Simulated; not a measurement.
# The substitutional impurity Fe_B in BN (F-43m) at charge 0, part 2 of 2

Wanted: the geometry of Fe_B at charge 0 in BN (F-43m), and the states that it brings. We take a cell of 64 host atoms with 1 B taken out and 1 Fe put in.

Plane-wave PAW DFT, PBE; relaxation and single points of a defect supercell.

So far: Set-up; Relaxation, PBE.

### Step 3. Single point

Level of this step: plane-wave PAW DFT, PBE; single point of a neutral defect supercell on the structure relaxed with PBE.

The relaxed structure is kept and the sampling changed to a 2×2×2 shifted mesh. This run also reports how far each state near the gap is spread, and the spin density at the nuclei.

The sampling is now a 2×2×2 shifted mesh.

File q0_M5.point/input.yaml:

```yaml
crystal:
  checkpoint: "../q0_M5.relax_smeared.run"
  host: checkpoint
basis:
  ecutwfc: 420
  xc_grid: 2
hamiltonian:
  xc: pbe
kpoints:
  mp_grid: { grid: [2, 2, 2], shift: [0.5, 0.5, 0.5] }
magnetization:
  spin_polarized: true
  initial_magnetization: 5
  spin_locking: { lock_magnetization: hard }
scf:
  occupations: { method: fermi_dirac, width: 0.01 }
  max_iter: 80
output:
  forces: true
  eigenvalues: true
  charged_corrections:
    epsilon: 4.61
    static_epsilon: 6.97
    defect_position: [0.5, 0.5, 0.5]
  eigenstates: { localisation: true }
  populations: true
  efg: {}
  band_densities: [{ bands: [v1, v1] }, { bands: [c1, c1] }]
  write_density: true
  write_potential: true
  volumetric_format: npy
checkpoint:
  read: "../q0_M5.relax_smeared.run"
  write: "../q0_M5.point.run"
  compress: false
  write_wavefunctions: false
  write_every: 100000
```

On the command line:

```bash
dft run input.yaml --threads 4 --pin off --max-ram 9420MiB --backend cpu --events-out ev --progress --plain --runs-dir out
```

Numbers of over 12 decimals in the logs are rounded to 6 here.

What it wrote:

```text
[...]
Warning: the atoms were moved onto the symmetric positions of the space group found under crystal.symmetry.tolerance 1.0e-5 (fractional; [...]
Warning: at least one further symmetry operation maps every atom of the structure, as the run holds it, onto an atom to within 2.92e-5 (fractional), and is not used: no operation is sought that the atoms, as the run holds them, miss by more than 2.00e-5, [...]
Warning: checkpoint.read: the run can stay near the saved state's solution: 51 site(s) moved relative to the saved geometry (max |Δs| = 3.847e-6 fractional); [...]
crystal.checkpoint: the structure is that of <dir>, a `relax` run, at its step 5: its result, under pbe at a charge of 0 e; 64 atoms read, 1 with a starting moment; crystal.structure_sha256 for this input is
[...]
Crystal: 64 atoms, lattice volume = 380.976 Å³
Basis set: ecut = 420 eV, 7441 PW (Γ), exchange–correlation on 100×100×100 points (8 copies of the dense FFT grid, shifted against one another)
Bands: 201, of which v1, the nominal top of the filled ones, is band 135 counted from 1 (134 counted from 0)
Symmetry: 6 space group operations
[...]
k-points: 2 of 8 (time reversal used)
[...]
Starting moments: Σ|m| = 5 μB on 1 of 64 sites; this step starts from the density that it was given
[...]
SCF iter   8: F=-21669.887882 eV  HF=-21669.887882 eV  |F-HF|=1.95e-8  |Δ(HF+E_count)|=   1.62e-8  Δρ=1.85e-6 (↑1.22e-6 ↓1.85e-6)  dr2=2.95e-8  dr2_m=1.34e-9  M=5.000 μB ∫|m|=5.024 μB  ethr=3.72e-11  ⟨swp⟩=9.0  Hψ=4343  notcnv=0
SCF 1 converged in 8 iterations: F = -21669.887882 eV  dr2 = 2.95e-8
[...]
SCF converged after 8 iterations
Stability checked in part: among states of this total moment the steps that led to this state did not find it unstable. No probe was made; neither looks for a lower state of another moment (fixed_total_moment; see scf.lower_state_search)
Magnetization: 5.0000 μB (137.0000 up, 132.0000 down)
Absolute magnetization: 5.0250 μB (∫|ρ↑−ρ↓|, with the PAW one-centre terms)
[...]
Per-site moments (μB) at R_I (Å): [(-2.4997549376973846e-5, 0.647202), (-0.000318174, 0.643950), (-0.000318174, 0.643950), [... 61 left out ...]
Free energy (F): -21669.887882 eV
[...]
Internal energy: -21669.887882 eV  (E = F + TS)
E sigma→0 (E₀):  -21669.887882 eV
Fermi energy:    12.827529 (↑ 14.855140, ↓ 12.069104) eV
[...]
--- Forces (eV/Å), atoms counted from 1 ---
  atom   1  B      0.00011714    -0.00011714    -0.00011714
  atom   2  B      0.02149068     0.00364240    -0.00398493
  [... 5 atoms left out ...]
  atom   8  N      0.10503797     0.10594180    -0.10503797
  [... 3 atoms left out ...]
  atom  12  B     -0.04706444    -0.05706133     0.04706444
  [... 6 atoms left out ...]
  atom  19  B     -0.04674606    -0.04666109     0.05728694
  [... 11 atoms left out ...]
  atom  31  N      0.10503797    -0.10503797     0.10594180
  [... 2 atoms left out ...]
  atom  34  B     -0.05728694    -0.04666109     0.04674606
  [... 11 atoms left out ...]
  atom  46  N     -0.10594180    -0.10503797    -0.10503797
  [... 3 atoms left out ...]
  atom  50  B      0.05679300    -0.04640224    -0.04640224
  atom  51  B      0.04640224    -0.04640224    -0.05679300
  [... 1 atom left out ...]
  atom  53  N     -0.10429379     0.10429379     0.10429379
  [... 3 atoms left out ...]
  atom  57  Fe     0.00052308    -0.00052308    -0.00052308
  [... 7 atoms left out ...]
  max |Σ_I F_I| component: 5.90e-7 eV/Å
--- PAW observables at the nuclei: V_zz in 10²¹ V/m², potentials from the cell's mean, atoms counted from 1 ---
  [... 14 lines on atoms farther from the defect left out ...]
  atom   8  N  V_zz =    -3.240987   η = 0.0001   by run symmetry: allowed
            electrostatic potential = -518.686440 V   contact ρ = 1411.621290 e/Å³   contact ρ_s (e/Å³): all electrons +0.137439, valence +0.329883
  [... 6 lines on atoms farther from the defect left out ...]
  atom  12  B  V_zz =    +0.181572   η = 0.9384   by run symmetry: allowed
[...]
atom  19  B  V_zz =    +0.181532   η = 0.9386   by run symmetry: allowed
[...]
atom  31  N  V_zz =    -3.240987   η = 0.0001   by run symmetry: allowed
[...]
atom  34  B  V_zz =    +0.181532   η = 0.9386   by run symmetry: allowed
[...]
atom  46  N  V_zz =    -3.240987   η = 0.0001   by run symmetry: allowed
[...]
atom  50  B  V_zz =    +0.181613   η = 0.9373   by run symmetry: allowed
[...]
atom  51  B  V_zz =    +0.181613   η = 0.9373   by run symmetry: allowed
[...]
atom  53  N  V_zz =    -3.240560   η = 0.0000   by run symmetry: allowed
[...]
atom  57  Fe V_zz =    +0.005236   η = 0.0000   by run symmetry: allowed
[...]
--- Band table (eV) ---
[...]
[... further k-points left out ...]
--- Löwdin populations: 64 sites ---
  site symbol       q [e]    m [muB]
     0      B      2.6864     0.0001
     1      B      2.6879    -0.0007
  [... 5 atoms left out ...]
     7      N      5.4031     0.2544
  [... 3 atoms left out ...]
    11      B      2.7168     0.0082
  [... 6 atoms left out ...]
    18      B      2.7168     0.0082
  [... 11 atoms left out ...]
    30      N      5.4031     0.2544
  [... 2 atoms left out ...]
    33      B      2.7168     0.0082
  [... 11 atoms left out ...]
    45      N      5.4031     0.2544
  [... 3 atoms left out ...]
    49      B      2.7167     0.0082
    50      B      2.7167     0.0082
  [... 1 atom left out ...]
    52      N      5.4031     0.2544
  [... 3 atoms left out ...]
    56     Fe     14.7236     3.4723
  [... 7 atoms left out ...]
  spilling = 0.003836 (of n_electrons = 269.000000)
--- Band densities, each state counted as filled ---
  window                                       electrons  max residual (eV)  cut levels
  bands: [v1, v1]                    1.000000 + 1.000000             4.6e-5           0
  bands: [c1, c1]                    1.000000 + 1.000000             4.9e-5           4
```

Elapsed: 52 s, on 4 threads of Arm Neoverse N1, shared host; peak memory 1.7 GiB; 3 min of CPU time.

Reading the cycles: dr2 is the Hartree energy of the density residual (eV), the measure of convergence; HF is the Harris–Foulkes estimate of the energy, which meets the free energy F at convergence.

Under PBE at a 2×2×2 shifted mesh the largest force component on this structure is 0.11 eV/Å, so it isn't at rest in these settings.

States next to the filling edge at the first k-point, on the run's own zero (eigenstates.tsv). The participation number counts the atoms that a state is spread over, of 64; bands count from 0.

```tsv
spin	band	energy (eV)	occupation	participation	largest share on	share
down	126	10.275	1.00	43.8	N32	0.04
down	127	10.308	1.00	31.1	Fe57	0.10
down	128	10.308	1.00	31.1	Fe57	0.10
down	129	10.337	1.00	19.6	N8	0.15
down	130	11.025	1.00	47.1	Fe57	0.03
down	131	11.025	1.00	47.1	Fe57	0.03
down	132	13.113	0.00	1.5	Fe57	0.81
down	133	13.113	0.00	1.5	Fe57	0.81
down	134	14.189	0.00	2.8	Fe57	0.58
down	135	14.375	0.00	3.1	Fe57	0.55
down	136	14.375	0.00	3.1	Fe57	0.55
up	131	10.251	1.00	43.7	N32	0.04
up	132	10.918	1.00	43.9	N6	0.04
up	133	10.918	1.00	43.9	N61	0.04
up	134	12.183	1.00	4.5	Fe57	0.40
up	135	12.542	1.00	5.9	Fe57	0.33
up	136	12.542	1.00	5.9	Fe57	0.33
up	137	17.170	0.00	59.4	B2	0.02
up	138	17.170	0.00	59.4	B4	0.03
up	139	17.179	0.00	60.0	B1	0.03
up	140	18.373	0.00	56.4	Fe57	0.03
up	141	18.383	0.00	56.1	B50	0.03
```

Under PBE at the first k-point of a 2×2×2 shifted mesh, the highest filled state is spin up, spread over 6 of 64 atoms, and the lowest empty one, 0.57 eV above it, is spin down, spread over 2 of 64 atoms.

Löwdin populations of the atoms near the centre, and their excess over far atoms of the same element, which can also hold differences between inequivalent host sites (the log counts sites from 0):

```tsv
atom	distance from the centre (Å)	electrons	excess
Fe57	0.01	14.724	-
N8	1.81	5.403	0.125
N53	1.81	5.403	0.125
N31	1.82	5.403	0.125
N46	1.82	5.403	0.125
B19	2.60	2.717	0.026
B34	2.60	2.717	0.026
B50	2.60	2.717	0.026
```

The largest moments in the atoms' spheres: Fe57 3.11, N53 0.12, N8 0.12, N46 0.12, N31 0.12, N5 0.01 μB.

Isotropic hyperfine couplings from the contact spin densities (Fermi contact term with core polarisation, no dipolar part), the largest:

```tsv
atom	isotope	distance from the centre (Å)	contact spin density (e/Å³)	A (MHz)
Fe57	57Fe	0.01	-2.74	-11.7
B12	11B	2.60	0.0507	2.2
B27	11B	2.61	0.0507	2.2
B42	11B	2.61	0.0507	2.2
B50	11B	2.60	0.0507	2.2
B51	11B	2.60	0.0507	2.2
B60	11B	2.61	0.0507	2.2
B19	11B	2.60	0.0507	2.2
B28	11B	2.60	0.0507	2.2
B34	11B	2.60	0.0507	2.2
```

Spin density in the ac plane at fractional y = 0.500, through the centre, with atoms of B and Fe within 0.45 Å of it.

Values in e/Å³, 10 rows by 16 columns, each cell a mean:
```
0.0 0.0 0.0 0.0 0.0 0.0 0.0 0.0 0.0 0.0 0.0 0.0 0.0 0.0 0.0 0.0
0.0 0.0 0.0 0.0 0.0 0.0 0.0 0.0 0.0 0.0 0.0 0.0 0.0 0.0 0.0 0.0
0.0 0.0 0.0 0.0 0.0 0.0 0.0 0.0 0.0 0.0 0.0 0.0 0.0 0.0 0.0 0.0
0.0 0.0 0.0 0.0 0.0 0.0 0.0 0.2 0.2 0.1 0.0 0.0 0.0 0.0 0.0 0.0
0.0 0.0 0.0 0.0 0.0 0.0 0.4 2.6 4.1 1.0 0.1 0.0 0.0 0.0 0.0 0.0
0.0 0.0 0.0 0.0 0.0 0.0 0.2 1.6 2.4 0.6 0.1 0.0 0.0 0.0 0.0 0.0
0.0 0.0 0.0 0.0 0.0 0.0 0.0 0.1 0.1 0.0 0.0 0.0 0.0 0.0 0.0 0.0
0.0 0.0 0.0 0.0 0.0 0.0 0.0 0.0 0.0 0.0 0.0 0.0 0.0 0.0 0.0 0.0
0.0 0.0 0.0 0.0 0.0 0.0 0.0 0.0 0.0 0.0 0.0 0.0 0.0 0.0 0.0 0.0
0.0 0.0 0.0 0.0 0.0 0.0 0.0 0.0 0.0 0.0 0.0 0.0 0.0 0.0 0.0 0.0
```
Columns run along a (7.2 Å), rows up along c (7.2 Å). Atoms in or near the plane, at fractional coordinates: B at (0.00, 0.00), B at (0.25, 0.25), B at (0.00, 0.50), B at (0.25, 0.76), B at (0.50, 0.00), B at (0.75, 0.25), Fe at (0.50, 0.50), B at (0.75, 0.76).

Valence density in the ac plane at fractional y = 0.500, through the centre, with atoms of B and Fe within 0.45 Å of it. It is the smooth field of the valence electrons, not physical close to the nuclei.

Values in e/Å³, 10 rows by 16 columns, each cell a mean:
```
 1  1  0  0  0  0  1  1  1  1  0  0  0  0  1  1
 0  0  1  1  1  1  0  0  0  0  1  1  1  1  0  0
 0  0  1  1  1  1  0  0  0  0  0  1  1  1  0  0
 0  0  1  0  0  0  0  1  1  0  0  0  0  1  1  0
 1  1  0  0  0  0  1 11 17  4  0  0  0  0  1  1
 1  1  0  0  0  0  1  6 10  2  0  0  0  0  1  1
 0  0  1  1  1  1  0  0  0  0  0  1  1  1  0  0
 0  0  1  1  1  1  0  0  0  0  0  1  1  1  0  0
 0  0  1  1  0  1  1  0  0  0  1  1  0  1  1  0
 1  1  0  0  0  0  1  1  1  1  0  0  0  0  1  1
```
Columns run along a (7.2 Å), rows up along c (7.2 Å). Atoms in or near the plane, at fractional coordinates: B at (0.00, 0.00), B at (0.25, 0.25), B at (0.00, 0.50), B at (0.25, 0.76), B at (0.50, 0.00), B at (0.75, 0.25), Fe at (0.50, 0.50), B at (0.75, 0.76).

Electrostatic potential energy in the ac plane at fractional y = 0.500, through the centre, with atoms of B and Fe within 0.45 Å of it. With pseudopotentials it is smooth inside the atoms' cores, unlike the true potential.

Ten even steps from '0' (-48 eV) to '9' (14 eV), each cell a mean:
```
14899999721489999972
78999999877899999987
99988789999999878999
99973158999997314899
99960038999997102899
99974369999998435899
99998899988999888999
68999999744589999987
14899998410269999972
03899998400169999961
46899999632479999985
89999999876899999998
99986579999998657999
99961048999997203899
99961048999997103899
99986579999998657999
89999999988999999998
36899999853699999985
03899999610389999961
```
Columns run along a (7.2 Å; values clipped at the 3rd and 97th percentile), rows up along c (7.2 Å). Atoms in or near the plane, at fractional coordinates: B at (0.00, 0.00), B at (0.25, 0.25), B at (0.00, 0.50), B at (0.25, 0.76), B at (0.50, 0.00), B at (0.75, 0.25), Fe at (0.50, 0.50), B at (0.75, 0.76).

### Step 4. What came out

```json
{
 "charge": "0",
 "total moment": "5.00 μB, locked in the input",
 "energy gained in the first finished relaxation of this state as set up": "7.73 eV, from the randomly displaced start",
 "largest displacement from the ideal sites": "0.24 Å",
 "neighbours of Fe57": "N 1.81, N 1.81, N 1.81, N 1.81, B 2.61, B 2.61, B 2.61, B 2.61, B 2.61, B 2.61, B 2.61, B 2.61, B 2.61, B 2.61 Å",
 "move of Fe57 off its site": "0.00 Å",
 "highest filled state at the first k-point": "spin up, spread over 6 of 64 atoms",
 "lowest empty state at the first k-point": "0.57 eV above it, spin down, spread over 2 of 64 atoms",
 "largest moment in an atom's sphere": "3.11 μB on Fe57",
 "largest contact hyperfine coupling": "-11.7 MHz (57Fe, Fe57)"
}
```

**Reading.** At charge 0 the cell relaxes by 7.73 eV from its start (a figure that depends in part on that start) in its first finished relaxation; after the last one (PBE) atoms stand up to 0.24 Å from the ideal sites; at the first k-point the highest filled state is spread over 6 of 64 atoms and the lowest empty one lies 0.57 eV above it. place-levels (PBE) holds charge 0 at 5 μB (lowest) and 3 μB (0.11 eV over the lowest). The energy fell by 7.730 eV from the randomly displaced start; against the sites as typed, N8 ends farthest off, by 0.24 Å, once the mean shift is taken out. What this leaves open: the images are only 7.2 Å apart; PBE makes the gap too small and tends to spread out bound carriers; force components of up to 0.11 eV/Å remain in a run at the final settings.

[Logs are printed without paths, hosts, clocks, repeated set-up lines and the standing remarks that a program may print on its own settings, such as how far it seeks lower states.]

[Hosts, paths, dates, database ids (printed as entryN), source tags and the programs' standing remarks are cut or masked in the printed files.]

[A defect's name tells the site on which it was built; relaxed atoms can leave that site.]

[For some hosts the program warned that the k-mesh of the response run may be too coarse for force constants and the static dielectric constant; such warnings are not shown here.]
